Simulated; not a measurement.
**SrHfO3 (Pm-3m): following an unstable mode**

Aim: this structure of SrHfO3 (Pm-3m) is to be tested for unstable modes, and one is followed downhill.

Main program and level: unnamed code; DFT PBEsol, scalar-relativistic, plane waves, PAW; PAW set soft_1.

Most raw output is cut from this account.

## (1) The structure

It takes space group Pm-3m (No. 221, cubic). Conventional cell: a = 4.106 Å, b = 4.106 Å, c = 4.106 Å, α = 90.00°, β = 90.00°, γ = 90.00°. Nearest to Sr lie 12 O at 2.90 Å. Nearest to Hf lie 6 O at 2.05 Å. Nearest to O lie 2 Hf at 2.05 Å and 4 Sr at 2.90 Å. Farther neighbours and most contacts between anions are not listed.

## (2) The dispersion

The cell comes from relaxations at this level that are not shown. Stability and thermal properties need the whole zone. Linear response on a 4×4×4 q mesh gives force constants as far as a supercell of that size would, and the tensors from the zone-centre run are typed in so that the long-range dipole term is interpolated apart.

File input.yaml:

```yaml
crystal:
  lattice:
    - [4.1062438811, 0.0, 0.0]
    - [0.0, 4.1062438811, 0.0]
    - [0.0, 0.0, 4.1062438811]
  atoms:
    - { symbol: Sr, position: [0.5, 0.5, 0.5] }
    - { symbol: Hf, position: [0.0, 0.0, 0.0] }
    - { symbol: O, position: [0.5, 0.0, 0.0] }
    - { symbol: O, position: [0.0, 0.5, 0.0] }
    - { symbol: O, position: [0.0, 0.0, 0.5] }
kpoints:
  mp_grid: { grid: [8, 8, 8] }
hamiltonian:
  xc: pbesol
  pseudopotentials: { kind: paw, paw: { folder: soft_1 }, xc_functional: pbe }
scf:
  occupations: { method: fixed }
output:
  eigenvalues: true
phonons:
  method: dfpt
  qmesh: [4, 4, 4]
  temperatures: { t_max: 1000, t_step: 50 }
  qpath:
    path:
      - [[0.0, 0.0, 0.0], [0.0, 0.5, 0.0], [0.5, 0.5, 0.0], [0.0, 0.0, 0.0], [0.5, 0.5, 0.5], [0.0, 0.5, 0.0]]
      - [[0.5, 0.5, 0.5], [0.5, 0.5, 0.0]]
    npoints: 10
  non_analytic_term:
    high_frequency_dielectric_tensor: [[4.4716, 0.0, 0.0], [0.0, 4.4716, 0.0], [0.0, 0.0, 4.4716]]
    born_effective_charges:
      - { species: Sr, tensor: [[2.5895, 0.0, 0.0], [0.0, 2.5895, 0.0], [0.0, 0.0, 2.5895]] }
      - { species: Hf, tensor: [[5.7673, 0.0, 0.0], [0.0, 5.7673, 0.0], [0.0, 0.0, 5.7673]] }
      - { species: O, tensor: [[-4.6434, 0.0, 0.0], [0.0, -1.8567, 0.0], [0.0, 0.0, -1.8567]] }
      - { species: O, tensor: [[-1.8567, 0.0, 0.0], [0.0, -4.6434, 0.0], [0.0, 0.0, -1.8567]] }
      - { species: O, tensor: [[-1.8567, 0.0, 0.0], [0.0, -1.8567, 0.0], [0.0, 0.0, -4.6434]] }
    source: "zone-centre run at this cell"
```

Command:

```bash
dft run input.yaml --threads 4 --pin off --max-ram 10240MiB --backend cpu --events-out ev --progress --plain --runs-dir out
```

Wall time 17 min (4 threads of Arm Neoverse V1, shared host); peak memory 2.8 GiB; 67 min of CPU time.

Numbers from this step:

```yaml
gap_on_the_k_mesh: 3.724 eV
volume_per_atom: 13.85 Å³
sum_rule_residual_before_enforcement: 2.06e-5 eV/Å²
lowest_frequency_on_the_path: -175.8 cm⁻¹
point_group: m-3m
highest_frequency_on_the_path_or_at_a_solved_wavevector: 866.1 cm⁻¹
highest_optical_mode_at_the_zone_centre_no_lo_to_term: 587.7 cm⁻¹
lowest_optical_zone_centre_mode: -58.73 cm⁻¹
lowest_mode_on_the_q_mesh_acoustic_modes_at_gamma_apart: -175.8 cm⁻¹
```

Frequencies (cm⁻¹) solved at each irreducible wavevector; negative means imaginary. Frequencies by wavevector, by row:

```tsv
q in reciprocal lattice units	star	mode 1	mode 2	mode 3	mode 4	mode 13	mode 14	mode 15
0 0 0	1	-58.7	-58.7	-58.7	0	587.7	587.7	587.7
0 0 0.25	6	-14.2	-14.2	51.6	51.6	583.9	583.9	777.7
0 0 -0.5	3	46.2	46.2	64.8	64.8	579.7	579.7	798.3
0 0.25 0.25	12	-61	39	39	84.8	580.1	624.4	798.8
0 0.25 -0.5	12	-85.8	43.1	55.9	61.7	575.9	631.1	818.4
0 -0.5 -0.5	3	-163.6	-19.4	-19.4	64	571.8	649.8	838.5
0.25 0.25 0.25	8	-70.5	-39.1	-39.1	66.4	620.2	620.2	817.4
0.25 0.25 -0.5	12	-108.3	-67.7	-17.6	58	616.1	632.7	835.2
0.25 -0.5 -0.5	6	-169.8	-93.2	-93.2	67.4	618.6	645.2	852
-0.5 -0.5 -0.5	1	-175.8	-175.8	-175.8	68.3	640.5	640.5	866.1
```

Interpolated from a 4×4×4 q mesh, with the LO-TO term (at Γ the limit along the path; where Γ stands inside the path, tables give the limit on arrival). Phonon branches along the path, in cm⁻¹:

```tsv
point	branch 1	branch 2	branch 3	branch 4	branch 12	branch 13	branch 14	branch 15
Γ	-59	-59	0	0	348	588	588	752
halfway	-14	-14	52	52	361	584	584	778
X	46	46	65	65	372	580	580	798
halfway	-86	43	56	62	379	576	631	818
M	-164	-19	-19	64	387	572	650	838
halfway	-61	39	39	85	370	580	624	799
Γ	-59	-59	0	0	348	588	588	752
halfway	-70	-39	-39	66	371	620	620	817
R	-176	-176	-176	68	366	640	640	866
halfway	-108	-68	-18	58	375	616	633	835
X	46	46	65	65	372	580	580	798
jump to R	-176	-176	-176	68	366	640	640	866
halfway	-170	-93	-93	67	376	619	645	852
M	-164	-19	-19	64	387	572	650	838
```

Symmetry leaves 10 wavevectors to solve. The lowest mode among them, the acoustic zeros apart, lies at q = (-0.5, -0.5, -0.5) and is imaginary, 175.8i cm⁻¹, so the energy falls along it.

## (3) The mode frozen in, largest atomic shift 0 Å

The mode followed lies at q = (-0.5, -0.5, -0.5) with frequency 175.8i cm⁻¹ and is 3-fold degenerate, the softest among the wavevectors solved. At small amplitude the distorted cell has space group no. 140 by a symmetry search on the positions. The undistorted cell that holds it gives the zero of energy on the same k mesh.

System of this step: SrHfO3. Symmetry: Pm-3m, No. 221, cubic system. The conventional cell has a = 4.106 Å, b = 4.106 Å, c = 4.106 Å, α = 90.00°, β = 90.00°, γ = 90.00°. Nearest to Sr lie 12 O at 2.90 Å. Hf has 6 O at 2.05 Å nearest. O has 2 Hf at 2.05 Å and 4 Sr at 2.90 Å nearest. Farther neighbours and most contacts between anions are not listed.

File input.yaml:

```yaml
crystal:
  lattice:
    - [4.1062438811, 4.1062438811, 0.0]
    - [4.1062438811, 0.0, 4.1062438811]
    - [4.1062438811, 0.0, -4.1062438811]
  atoms:
    - { symbol: Sr, position: [0.5, 0.25, 0.75] }
    - { symbol: Sr, position: [0.5, 0.75, 0.25] }
    - { symbol: Hf, position: [0.0, 0.0, 1.0] }
    - { symbol: Hf, position: [0.0, 0.5, 0.5] }
    - { symbol: O, position: [0.0, 0.75, 0.75] }
    - { symbol: O, position: [0.0, 0.25, 0.25] }
    - { symbol: O, position: [0.5, 0.25, 0.25] }
    - { symbol: O, position: [0.5, 0.75, 0.75] }
    - { symbol: O, position: [0.0, 0.25, 0.75] }
    - { symbol: O, position: [0.0, 0.75, 0.25] }
kpoints:
  mp_grid: { grid: [6, 6, 6] }
hamiltonian:
  xc: pbesol
  pseudopotentials: { kind: paw, paw: { folder: soft_1 }, xc_functional: pbe }
scf:
  occupations: { method: gaussian, width: 0.02 }
output:
  forces: true
  stress: true
  eigenvalues: true
```

It took 3.4 s on 4 threads; peak memory 0.56 GiB; 12 s of CPU time.

This step gave:

```
pressure                         : -5.16e-4 GPa
energy from the undistorted cell : 0 meV/atom
```

At this level the gap is 3.72 eV on the k-mesh of the self-consistent run, which can miss the band edges.

## (4) The mode frozen in, largest atomic shift 0.45 Å

The atoms are moved along the unstable eigenvector, the largest shift by 0.45 Å, with the cell fixed.

input.yaml, the sections that differ from step 3:

```yaml
crystal:
  lattice:
    - [4.1062438811, 4.1062438811, 0.0]
    - [4.1062438811, 0.0, 4.1062438811]
    - [4.1062438811, 0.0, -4.1062438811]
  atoms:
    - { symbol: Sr, position: [0.5, 0.25, 0.75] }
    - { symbol: Sr, position: [0.5, 0.75, 0.25] }
    - { symbol: Hf, position: [0.0, 0.0, 1.0] }
    - { symbol: Hf, position: [0.0, 0.5, 0.5] }
    - { symbol: O, position: [0.0, 0.75, 0.75] }
    - { symbol: O, position: [0.0, 0.25, 0.25] }
    - { symbol: O, position: [0.5, 0.1952053978, 0.3047946022] }
    - { symbol: O, position: [0.5, 0.8047946022, 0.6952053978] }
    - { symbol: O, position: [-0.1095892044, 0.3047946022, 0.8047946022] }
    - { symbol: O, position: [0.1095892044, 0.6952053978, 0.1952053978] }
# kpoints, hamiltonian, scf, output: as in step 3
```

It took 6 s on 4 threads; peak memory 0.62 GiB; 23 s of CPU time.

This step gave:

- pressure: -3.441 GPa
- gap on the k-mesh: 4.057 eV
- energy from the undistorted cell: -31.34 meV/atom

The energy, extrapolated to zero smearing, is -31.34 meV/atom against the undistorted cell.

The run ends at a pressure of -3.44 GPa, with forces up to 0.073 eV/Å.

## (5) Energy along the mode, all amplitudes (two of the runs are shown above)

An imaginary frequency means negative curvature, so the energy should fall and then rise again as anharmonic terms take over.

Numbers from this step:

| Item | Value |
| --- | --- |
| depth at the lowest point sampled | 31.34 meV/atom |
| largest atomic shift at that point | 0.45 Å |

Table of energy from the parent by largest atomic shift:

```tsv
largest atomic shift (Å)	energy from the parent (meV/atom)
0.000	0
0.040	-0.579
0.080	-2.28
0.140	-6.69
0.220	-15.0
0.320	-25.8
0.450	-31.3
0.600	-6.56
```

Displacement at unit largest shift by atom:

```tsv
atom	x (Å)	y (Å)	z (Å)	size
Sr1	0.00	0.00	0.00	0.00
Sr2	0.00	0.00	0.00	0.00
Hf3	0.00	0.00	0.00	0.00
Hf4	0.00	0.00	0.00	0.00
O5	0.00	0.00	0.00	0.00
O6	0.00	0.00	0.00	0.00
O7	0.00	0.00	-1.00	1.00
O8	0.00	0.00	1.00	1.00
O9	0.00	-1.00	0.00	1.00
O10	0.00	1.00	0.00	1.00
```

The lowest of the steps tried is at 0.45 Å, 31.3 meV/atom below the parent; the bottom of the well need not coincide with a step.

## (6) Relaxing from the distorted cell

Starting from the lowest point found, all atoms and the cell are let go, so that strain and other modes of the same symmetry can join in.

input.yaml: that of step 4 with these lines changed.

```diff
@@ -22,3 +22,3 @@
 scf:
-  occupations: { method: gaussian, width: 0.02 }
+  occupations: { method: fixed }
 output:
@@ -27 +27,6 @@
   eigenvalues: true
+relax:
+  adjacent_minimum: "off"
+  f_tol: 0.002
+  max_steps: 120
+  cell: { stress_tol: 0.03 }
```

It took 44 s on 4 threads; peak memory 0.64 GiB.

Relaxation path:

```tsv
step	energy less that of the first step (eV)	largest force component (eV/Å)	pressure (GPa)	volume (Å³)
1	0.0000	0.0730	-3.44	138.47
2	-0.0696	0.0010	1.85	133.79
3	-0.0751	0.0105	0.09	135.10
4	-0.0752	0.0039	-0.01	135.17
5	-0.0752	0.0008	0.00	135.17
6*	-0.0687	0.0011	-0.09	135.17
7	-0.0690	0.0002	0.00	135.09
8*	-0.0688	0.0002	0.00	135.09
```

Relaxation steps marked * repeat the geometry before them on a plane-wave basis chosen anew for their cell, so energy and pressure can jump there.

The run keeps the 16 symmetry operations that it works with, so distortions that break them were not tested.

```tsv
conventional cell, symmetrised	before	after	change
a (Å)	5.807	5.715	-1.6 %
b (Å)	5.807	5.715	-1.6 %
c (Å)	8.212	8.272	+0.7 %
volume (Å³/atom)	13.85	13.51	-2.4 %
```

The atoms that moved most (Å, as changes of fractional coordinates times the final cell):

```tsv
atom	dx	dy	dz	length
O8	0.000	0.000	0.022	0.022
O10	0.000	0.022	0.000	0.022
O7	0.000	0.000	-0.022	0.022
O9	0.000	-0.022	0.000	0.022
```

This step gave:

```yaml
pressure: -0.004156 GPa
gap_on_the_k_mesh: 4.093 eV
volume_per_atom: 13.51 Å³
```

The distorted start has space group I4/mcm; the relaxation ends in I4/mcm.

## (7) The new phase in its own primitive cell

The relaxed structure is symmetrised, reduced to its primitive cell and relaxed tightly, as its phonons need.

input.yaml, the sections that differ from step 6:

```yaml
crystal:
  lattice:
    - [-2.85746575, 2.85746575, 4.1361562082]
    - [2.85746575, -2.85746575, 4.1361562082]
    - [2.85746575, 2.85746575, -4.1361562082]
  atoms:
    - { symbol: Sr, position: [0.75, 0.25, 0.5] }
    - { symbol: Sr, position: [0.25, 0.75, 0.5] }
    - { symbol: Hf, position: [0.0, 0.0, 0.0] }
    - { symbol: Hf, position: [0.5, 0.5, 0.0] }
    - { symbol: O, position: [0.75, 0.75, 0.0] }
    - { symbol: O, position: [0.25, 0.25, 0.0] }
    - { symbol: O, position: [0.3074625136, 0.1925374864, 0.5] }
    - { symbol: O, position: [0.6925374864, 0.8074625136, 0.5] }
    - { symbol: O, position: [0.8074625136, 0.3074625136, 0.1149250271] }
    - { symbol: O, position: [0.1925374864, 0.6925374864, 0.8850749729] }
relax:
  adjacent_minimum: "off"
  f_tol: 0.001
  max_steps: 60
  cell: { stress_tol: 0.01 }
# kpoints, hamiltonian, scf, output: as in step 6
```

Elapsed: 13 s, on 4 threads; peak memory 0.64 GiB.

Little changed from the start: no atom moved by 0.005 Å and no cell edge by 0.1 %.

This step gave:

- pressure: -0.004158 GPa
- direct gap on mesh: 4.093 eV

The largest force component left is 0.16 meV/Å and the pressure is -0.004 GPa, within the tolerances set. The cell now holds 13.51 Å³/atom.

## (8) Results

```
unstable mode of the parent                                                      : q = (-0.5, -0.5, -0.5), 176i cm⁻¹
depth at the lowest point sampled                                                : 31.3 meV/atom
largest atomic shift at that point                                               : 0.45 Å
space group reached (within 0.01 Å)                                              : I4/mcm
energy gained over the parent (first relaxation, on the mesh of the frozen mode) : 38.2 meV/atom
volume per atom, phase reached                                                   : 13.5 Å³
gap on the k-mesh, phase reached                                                 : 4.09 eV
```

What this shows: Along this mode the structure falls into I4/mcm, 38.2 meV/atom below the parent. At the parent's cell the well is 31.34 meV/atom deep on the steps tried, with its lowest point at a shift of 0.45 Å. Relaxing atoms and cell changes the gain by +6.88 meV/atom against the lowest step (energies at zero smearing). The modes of the phase reached were not computed on this path. Of the 4 patterns followed to their end from this parent, this one ends 4.26 meV/atom above the lowest, Imma. Each path keeps the symmetry of its pattern, so a lower phase may lie along a pattern not tried. Spin-orbit coupling is left out, which can matter for the heavy elements here. The PAW files were made for PBE and serve the other functionals too.

[Logs are printed without paths, hosts, clocks, repeated set-up lines and the standing remarks that a program may print on its own settings, such as how far it seeks lower states.]

[Hosts, paths, dates, database ids (printed as entryN), source tags and the programs' standing remarks are cut or masked in the printed files.]
